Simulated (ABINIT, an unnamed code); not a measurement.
# CaS (Oldhamite): third-order response, part 2 of 3

Which lines does CaS (Oldhamite) show in Raman and infrared spectra?

ABINIT 10.8.3; DFT LDA, scalar-relativistic, plane waves, PseudoDojo norm-conserving pseudopotentials.

So far. Step 5 (Linear response at Γ): The acoustic modes at Γ come out as far as 1.3 cm⁻¹ from zero, where they should vanish, a small numerical error; the Born charges miss their sum rule by 3.7e-4 e, which is good. The relaxed cell has a = 5.562 Å (conventional setting).

The database entry behind the starting cell differs from later determinations by our own check (0.1 to 0.3 % short, probably kX units), so it need not match the best structure at ambient conditions.

### 6. Zone-centre analysis

anaddb reads the merged derivatives, imposes the acoustic sum rule and charge neutrality, and adds the LO-TO term along chosen directions.

Input file anaddb.abi:

```
ddb_filepath "gamma_DDB"
output_file "anaddb.abo"
outdata_prefix "anaddb"
asr 1
chneut 1
enunit 2
eivec 1
nph1l 1
qph1l 0.0 0.0 0.0 1.0
dieflag 1
nph2l 3
qph2l 
    1.0 0.0 0.0 0.0
    0.0 0.0 1.0 0.0
    1.0 1.0 1.0 0.0
nlflag 1
ramansr 1
alphon 1
prtmbm 1
```

Input file mrgddb.in:

```
gamma_DDB
merged
3
dfpt_gammao_DS2_DDB
dfpt_gammao_DS3_DDB
gso_DDB
```

Started as:

```bash
mrgddb < mrgddb.in > mrgddb.log
OMP_NUM_THREADS=1 anaddb anaddb.abi > anaddb.log
```

anaddb.abo, the main output file:

```text
[banners, grids, parts of the stress and lines that vanish by symmetry left out]
-outvars_anaddb: echo values of input variables ----------------------

 Flags :
[...]
Dielectric Tensor and Effective Charges
[...]
Effective charge tensors after
[...]
1          1       -0.000000000       -0.000000000       -0.000000000
[...]
1          2       -0.000000000       -0.000000000       -0.000000000
[...]
1          3       -0.000000000       -0.000000000       -0.000000000
[...]
2          1       -0.000000000       -0.000000000       -0.000000000
[...]
2          2       -0.000000000       -0.000000000       -0.000000000
[...]
2          3       -0.000000000       -0.000000000       -0.000000000
[...]
Phonon wavevector (reduced coordinates) :  0.00000  0.00000  0.00000
 Phonon energies in Hartree :
[...]
Phonon energies in meV     :
-  0.000000E+00  0.000000E+00  0.000000E+00  3.008878E+01  3.008878E+01
-  3.008878E+01
 Phonon frequencies in cm-1    :
-  0.000000E+00  0.000000E+00  0.000000E+00  2.426824E+02  2.426824E+02
-  2.426824E+02
 Phonon frequencies in Thz     :
-  0.000000E+00  0.000000E+00  0.000000E+00  7.275435E+00  7.275435E+00
-  7.275435E+00
 Phonon energies in Kelvin  :
-  0.000000E+00  0.000000E+00  0.000000E+00  3.491658E+02  3.491658E+02
-  3.491658E+02
[...]
-  1  0.00000000E+00  0.00000000E+00  2.75752759E-03
-     0.00000000E+00  0.00000000E+00  0.00000000E+00
-  2  0.00000000E+00  0.00000000E+00  2.75752721E-03
-     0.00000000E+00  0.00000000E+00  0.00000000E+00
[...]
-  1  0.00000000E+00 -2.75752759E-03  0.00000000E+00
-     0.00000000E+00  0.00000000E+00  0.00000000E+00
-  2  0.00000000E+00 -2.75752721E-03  0.00000000E+00
-     0.00000000E+00  0.00000000E+00  0.00000000E+00
[...]
-  1  2.75752759E-03  0.00000000E+00  0.00000000E+00
-     0.00000000E+00  0.00000000E+00  0.00000000E+00
-  2  2.75752721E-03  0.00000000E+00  0.00000000E+00
-     0.00000000E+00  0.00000000E+00  0.00000000E+00
[...]
-  1  1.18820095E-07  4.39427236E-07  2.46654574E-03
-     0.00000000E+00  0.00000000E+00  0.00000000E+00
-  2 -1.48508464E-07 -5.49222453E-07 -3.08283645E-03
-     0.00000000E+00  0.00000000E+00  0.00000000E+00
[...]
-  1  3.26876973E-07  2.46654572E-03 -4.39442979E-07
-     0.00000000E+00  0.00000000E+00  0.00000000E+00
-  2 -4.08550399E-07 -3.08283643E-03  5.49242129E-07
-     0.00000000E+00  0.00000000E+00  0.00000000E+00
[...]
-  1  2.46654576E-03 -3.26898137E-07 -1.18761857E-07
-     0.00000000E+00  0.00000000E+00  0.00000000E+00
-  2 -3.08283647E-03  4.08576851E-07  1.48435675E-07
-     0.00000000E+00  0.00000000E+00  0.00000000E+00
[...]
-     1         -0.000000     0.000000     0.000000     0.000000
-     2         -0.000000    -0.000000    -0.000000     0.000000
-     3          0.000000    -0.000000    -0.000000     0.000000
-     4         -0.000000     0.000000     3.308763     3.308763
-     5         -0.000000     3.308763    -0.000000     3.308763
-     6          3.308763    -0.000000     0.000000     3.308763
[...]
-   1     Real    0.0000E+00  0.0000E+00  0.0000E+00  0.0000E+00  0.0000E+00  0.0000E+00  0.0000E+00
[...]
-   2     Real    0.0000E+00  0.0000E+00  0.0000E+00  0.0000E+00  0.0000E+00  0.0000E+00  0.0000E+00
[...]
-   3     Real    0.0000E+00  0.0000E+00  0.0000E+00  0.0000E+00  0.0000E+00  0.0000E+00  0.0000E+00
[...]
-   4     Real    0.0000E+00  0.0000E+00  1.7065E-04  0.0000E+00  0.0000E+00  0.0000E+00  1.7065E-04
[...]
-   5     Real    0.0000E+00  1.7065E-04  0.0000E+00  0.0000E+00  0.0000E+00  0.0000E+00  1.7065E-04
[...]
-   6     Real    1.7065E-04  0.0000E+00  0.0000E+00  0.0000E+00  0.0000E+00  0.0000E+00  1.7065E-04
[...]
-         0.000000000       0.000000000       0.000000000
-         0.000000000       0.000000000       0.000000000
[...]
Phonon at Gamma, with non-analyticity in the
[...]
Phonon energies in Hartree :
[...]
Phonon energies in meV     :
-  0.000000E+00  0.000000E+00  0.000000E+00  3.008878E+01  3.008878E+01
-  4.379783E+01
 Phonon frequencies in cm-1    :
-  0.000000E+00  0.000000E+00  0.000000E+00  2.426824E+02  2.426824E+02
-  3.532533E+02
 Phonon frequencies in Thz     :
-  0.000000E+00  0.000000E+00  0.000000E+00  7.275435E+00  7.275435E+00
-  1.059027E+01
 Phonon energies in Kelvin  :
-  0.000000E+00  0.000000E+00  0.000000E+00  3.491658E+02  3.491658E+02
-  5.082527E+02
[...]
-  1  0.00000000E+00  0.00000000E+00  2.75752759E-03
[...]
-  2  0.00000000E+00  0.00000000E+00  2.75752721E-03
[...]
Phonon at Gamma, with non-analyticity in the
[...]
Phonon energies in Hartree :
[...]
Phonon energies in meV     :
-  0.000000E+00  0.000000E+00  0.000000E+00  3.008878E+01  3.008878E+01
-  4.379783E+01
 Phonon frequencies in cm-1    :
-  0.000000E+00  0.000000E+00  0.000000E+00  2.426824E+02  2.426824E+02
-  3.532533E+02
 Phonon frequencies in Thz     :
-  0.000000E+00  0.000000E+00  0.000000E+00  7.275435E+00  7.275435E+00
-  1.059027E+01
 Phonon energies in Kelvin  :
-  0.000000E+00  0.000000E+00  0.000000E+00  3.491658E+02  3.491658E+02
-  5.082527E+02
[...]
Phonon at Gamma, with non-analyticity in the
[...]
Phonon energies in Hartree :
[...]
Phonon energies in meV     :
-  0.000000E+00  0.000000E+00  0.000000E+00  3.008878E+01  3.008878E+01
-  4.379783E+01
 Phonon frequencies in cm-1    :
-  0.000000E+00  0.000000E+00  0.000000E+00  2.426824E+02  2.426824E+02
-  3.532533E+02
 Phonon frequencies in Thz     :
-  0.000000E+00  0.000000E+00  0.000000E+00  7.275435E+00  7.275435E+00
-  1.059027E+01
 Phonon energies in Kelvin  :
-  0.000000E+00  0.000000E+00  0.000000E+00  3.491658E+02  3.491658E+02
-  5.082527E+02
[...]
-  1  4.73413005E-07 -2.75752721E-03 -1.30186107E-06
[...]
-  2  4.73346947E-07 -2.75752690E-03 -1.30192689E-06
[...]
-  1  2.75752750E-03  4.73183513E-07  3.61902287E-07
[...]
-  2  2.75752719E-03  4.73249442E-07  3.61968231E-07
[...]
-  1  3.29081614E-04  1.55612854E-03 -1.88521016E-03
[...]
-  2 -4.11305892E-04 -1.94494256E-03  2.35624846E-03
[...]
-  1  1.98685783E-03 -1.27842195E-03 -7.08435875E-04
[...]
-  2 -2.48329379E-03  1.59784825E-03  8.85445546E-04
[...]
-         0.000000000       0.000000000       0.000000000
-         0.000000000       0.000000000       0.000000000
[...]
-         0.000000000       0.000000000       0.000000000
-         0.000000000       0.000000000       0.000000000
-         0.000000000       0.000000000       0.000000000
[...]
-         0.000000000       0.000000000       0.000000000
-         0.000000000       0.000000000       0.000000000
-         0.000000000       0.000000000       0.000000000
[...]
Direction                     Dielectric constant
[...]
0.00000   0.00000   1.00000     11.44177760
   1.00000   1.00000   1.00000     11.44177760
-
```

This step gave:

* mean static dielectric constant: 11.44
* highest mode moved by the LO-TO term: 353.2 cm⁻¹

No LO-TO term; unit eigenvectors of the mass-weighted matrix, from anaddb's displacements. Modes at Γ, with each element's share of the kinetic energy:

```tsv
mode	frequency (cm⁻¹)	symmetry	Ca %	S %
1	0.0	acoustic	56	44
2	0.0	acoustic	56	44
3	0.0	acoustic	56	44
4	242.7	T1u	44	56
5	242.7	T1u	44	56
6	242.7	T1u	44	56
```

Displacements in mode 4 (242.7 cm⁻¹), the largest set to 1:
```
Ca1  0.00  0.00  0.80
S2   0.00  0.00 -1.00
```

Trace of the oscillator strength, degenerate modes summed. Infrared lines, with heights relative to the strongest:

```tsv
position (cm⁻¹)	lines merged	IR intensity, relative
243	3	100
```

Static dielectric tensor (ions relaxed, fixed cell):

```
11.44  0.00  0.00
 0.00 11.44  0.00
 0.00  0.00 11.44
```

The rule moves no optical mode by more than 0.1 cm⁻¹.

### 7. Sum rules set otherwise (asr 0)

Without the rule the raw error of the acoustic modes shows.

Changes to anaddb.abi since step 6:

```diff
@@ -3,4 +3,4 @@
 outdata_prefix "anaddb"
-asr 1
-chneut 1
+asr 0
+chneut 0
 enunit 2
```

mrgddb.in is that of step 6.

anaddb.abo, the main output file:

```text
[banners, grids, parts of the stress and lines that vanish by symmetry left out]
-outvars_anaddb: echo values of input variables ----------------------

 Flags :
[...]
Dielectric Tensor and Effective Charges
[...]
Effective charge tensors after
[...]
1          1       -0.000000000       -0.000000000       -0.000000000
[...]
1          2       -0.000000000       -0.000000000       -0.000000000
[...]
1          3       -0.000000000       -0.000000000       -0.000000000
[...]
2          1       -0.000000000       -0.000000000       -0.000000000
[...]
2          2       -0.000000000       -0.000000000       -0.000000000
[...]
2          3       -0.000000000       -0.000000000       -0.000000000
[...]
Phonon wavevector (reduced coordinates) :  0.00000  0.00000  0.00000
 Phonon energies in Hartree :
[...]
Phonon energies in meV     :
-  1.636514E-01  1.636514E-01  1.636514E-01  3.008914E+01  3.008914E+01
-  3.008914E+01
 Phonon frequencies in cm-1    :
-  1.319938E+00  1.319938E+00  1.319938E+00  2.426853E+02  2.426853E+02
-  2.426853E+02
 Phonon frequencies in Thz     :
-  3.957073E-02  3.957073E-02  3.957074E-02  7.275523E+00  7.275523E+00
-  7.275523E+00
 Phonon energies in Kelvin  :
-  1.899096E+00  1.899096E+00  1.899096E+00  3.491700E+02  3.491700E+02
-  3.491700E+02
[...]
-  1  0.00000000E+00  3.34259610E-07 -2.75746612E-03
-     0.00000000E+00  0.00000000E+00  0.00000000E+00
-  2  0.00000000E+00  3.34276324E-07 -2.75760399E-03
-     0.00000000E+00  0.00000000E+00  0.00000000E+00
[...]
-  1  0.00000000E+00 -2.75746612E-03 -3.34256041E-07
-     0.00000000E+00  0.00000000E+00  0.00000000E+00
-  2  0.00000000E+00 -2.75760399E-03 -3.34272754E-07
-     0.00000000E+00  0.00000000E+00  0.00000000E+00
[...]
-  1  2.75746614E-03  0.00000000E+00  0.00000000E+00
-     0.00000000E+00  0.00000000E+00  0.00000000E+00
-  2  2.75760401E-03  0.00000000E+00  0.00000000E+00
-     0.00000000E+00  0.00000000E+00  0.00000000E+00
[...]
-  1  0.00000000E+00  2.87226682E-07  2.46661446E-03
-     0.00000000E+00  0.00000000E+00  0.00000000E+00
-  2  0.00000000E+00 -3.58975095E-07 -3.08276778E-03
-     0.00000000E+00  0.00000000E+00  0.00000000E+00
[...]
-  1  1.38353635E-07  2.46661446E-03 -2.87228932E-07
-     0.00000000E+00  0.00000000E+00  0.00000000E+00
-  2 -1.72913982E-07 -3.08276778E-03  3.58977907E-07
-     0.00000000E+00  0.00000000E+00  0.00000000E+00
[...]
-  1  2.46661447E-03 -1.38358306E-07  0.00000000E+00
-     0.00000000E+00  0.00000000E+00  0.00000000E+00
-  2 -3.08276780E-03  1.72919820E-07  0.00000000E+00
-     0.00000000E+00  0.00000000E+00  0.00000000E+00
[...]
-     1          0.000000     0.000000    -0.000176     0.000176
-     2          0.000000    -0.000176     0.000000     0.000176
-     3          0.000176    -0.000000     0.000000     0.000176
-     4         -0.000000    -0.000000     3.308743     3.308743
-     5          0.000000     3.308743    -0.000000     3.308743
-     6          3.308743     0.000000    -0.000000     3.308743
[...]
-   1     Real    0.0000E+00  0.0000E+00  4.7044E-13  0.0000E+00  0.0000E+00  0.0000E+00  4.7044E-13
[...]
-   2     Real    0.0000E+00  4.7044E-13  0.0000E+00  0.0000E+00  0.0000E+00  0.0000E+00  4.7044E-13
[...]
-   3     Real    4.7044E-13  0.0000E+00  0.0000E+00  0.0000E+00  0.0000E+00  0.0000E+00  4.7044E-13
[...]
-   4     Real    0.0000E+00  0.0000E+00  1.7065E-04  0.0000E+00  0.0000E+00  0.0000E+00  1.7065E-04
[...]
-   5     Real    0.0000E+00  1.7065E-04  0.0000E+00  0.0000E+00  0.0000E+00  0.0000E+00  1.7065E-04
[...]
-   6     Real    1.7065E-04  0.0000E+00  0.0000E+00  0.0000E+00  0.0000E+00  0.0000E+00  1.7065E-04
[...]
-         0.000000000       0.000000000       0.000000000
-         0.000000000       0.000000000       0.000000000
[...]
Phonon at Gamma, with non-analyticity in the
[...]
Phonon energies in Hartree :
[...]
Phonon energies in meV     :
-  1.636514E-01  1.636514E-01  1.636554E-01  3.008914E+01  3.008914E+01
-  4.379788E+01
 Phonon frequencies in cm-1    :
-  1.319938E+00  1.319938E+00  1.319970E+00  2.426853E+02  2.426853E+02
-  3.532537E+02
 Phonon frequencies in Thz     :
-  3.957073E-02  3.957073E-02  3.957171E-02  7.275523E+00  7.275523E+00
-  1.059028E+01
 Phonon energies in Kelvin  :
-  1.899096E+00  1.899096E+00  1.899143E+00  3.491700E+02  3.491700E+02
-  5.082533E+02
[...]
-  1  0.00000000E+00  3.34451678E-07 -2.75746612E-03
[...]
-  2  0.00000000E+00  3.34468401E-07 -2.75760400E-03
[...]
Phonon at Gamma, with non-analyticity in the
[...]
Phonon energies in Hartree :
[...]
Phonon energies in meV     :
-  1.636514E-01  1.636514E-01  1.636554E-01  3.008914E+01  3.008914E+01
-  4.379788E+01
 Phonon frequencies in cm-1    :
-  1.319938E+00  1.319938E+00  1.319970E+00  2.426853E+02  2.426853E+02
-  3.532537E+02
 Phonon frequencies in Thz     :
-  3.957073E-02  3.957074E-02  3.957171E-02  7.275523E+00  7.275523E+00
-  1.059028E+01
 Phonon energies in Kelvin  :
-  1.899096E+00  1.899096E+00  1.899142E+00  3.491700E+02  3.491700E+02
-  5.082533E+02
[...]
Phonon at Gamma, with non-analyticity in the
[...]
Phonon energies in Hartree :
[...]
Phonon energies in meV     :
-  1.636514E-01  1.636514E-01  1.636554E-01  3.008914E+01  3.008914E+01
-  4.379788E+01
 Phonon frequencies in cm-1    :
-  1.319938E+00  1.319938E+00  1.319970E+00  2.426853E+02  2.426853E+02
-  3.532537E+02
 Phonon frequencies in Thz     :
-  3.957073E-02  3.957074E-02  3.957171E-02  7.275523E+00  7.275523E+00
-  1.059028E+01
 Phonon energies in Kelvin  :
-  1.899096E+00  1.899096E+00  1.899142E+00  3.491700E+02  3.491700E+02
-  5.082533E+02
[...]
-  1  2.23219769E-03 -1.35676202E-03 -8.83238245E-04
[...]
-  2  2.23230916E-03 -1.35683000E-03 -8.83282553E-04
[...]
-  1  1.59580287E-03  1.59088755E-03  1.58925529E-03
[...]
-  2  1.59597149E-03  1.59105593E-03  1.58942359E-03
[...]
-  1  3.29358584E-04  1.55599955E-03 -1.88535814E-03
[...]
-  2 -4.11631427E-04 -1.94468384E-03  2.35631527E-03
[...]
-  1  1.98686879E-03 -1.27866729E-03 -7.08201494E-04
[...]
-  2 -2.48318300E-03  1.59807477E-03  8.85108225E-04
[...]
-         0.000000000       0.000000000       0.000000000
-         0.000000000       0.000000000       0.000000000
[...]
-         0.000000000       0.000000000       0.000000000
-         0.000000000       0.000000000       0.000000000
-         0.000000000       0.000000000       0.000000000
[...]
-         0.000000000       0.000000000       0.000000000
-         0.000000000       0.000000000       0.000000000
-         0.000000000       0.000000000       0.000000000
[...]
Direction                     Dielectric constant
[...]
0.00000   0.00000   1.00000     11.44152810
   1.00000   1.00000   1.00000     11.44152810
-
```

Zone-centre frequencies as printed; negative means imaginary. Modes:

```tsv
mode	frequency (cm⁻¹)
1	1.32
2	1.32
3	1.32
4	242.7
5	242.7
6	242.7
```

(Continued in part 3 of 3.)

[Host names and launcher messages were left out of these logs when they were recorded.]

[Logs are printed without paths, hosts, clocks, repeated set-up lines and the standing remarks that a program may print on its own settings, such as how far it seeks lower states.]

[Hosts, paths, dates, database ids (printed as entryN), source tags and the programs' standing remarks are cut or masked in the printed files.]
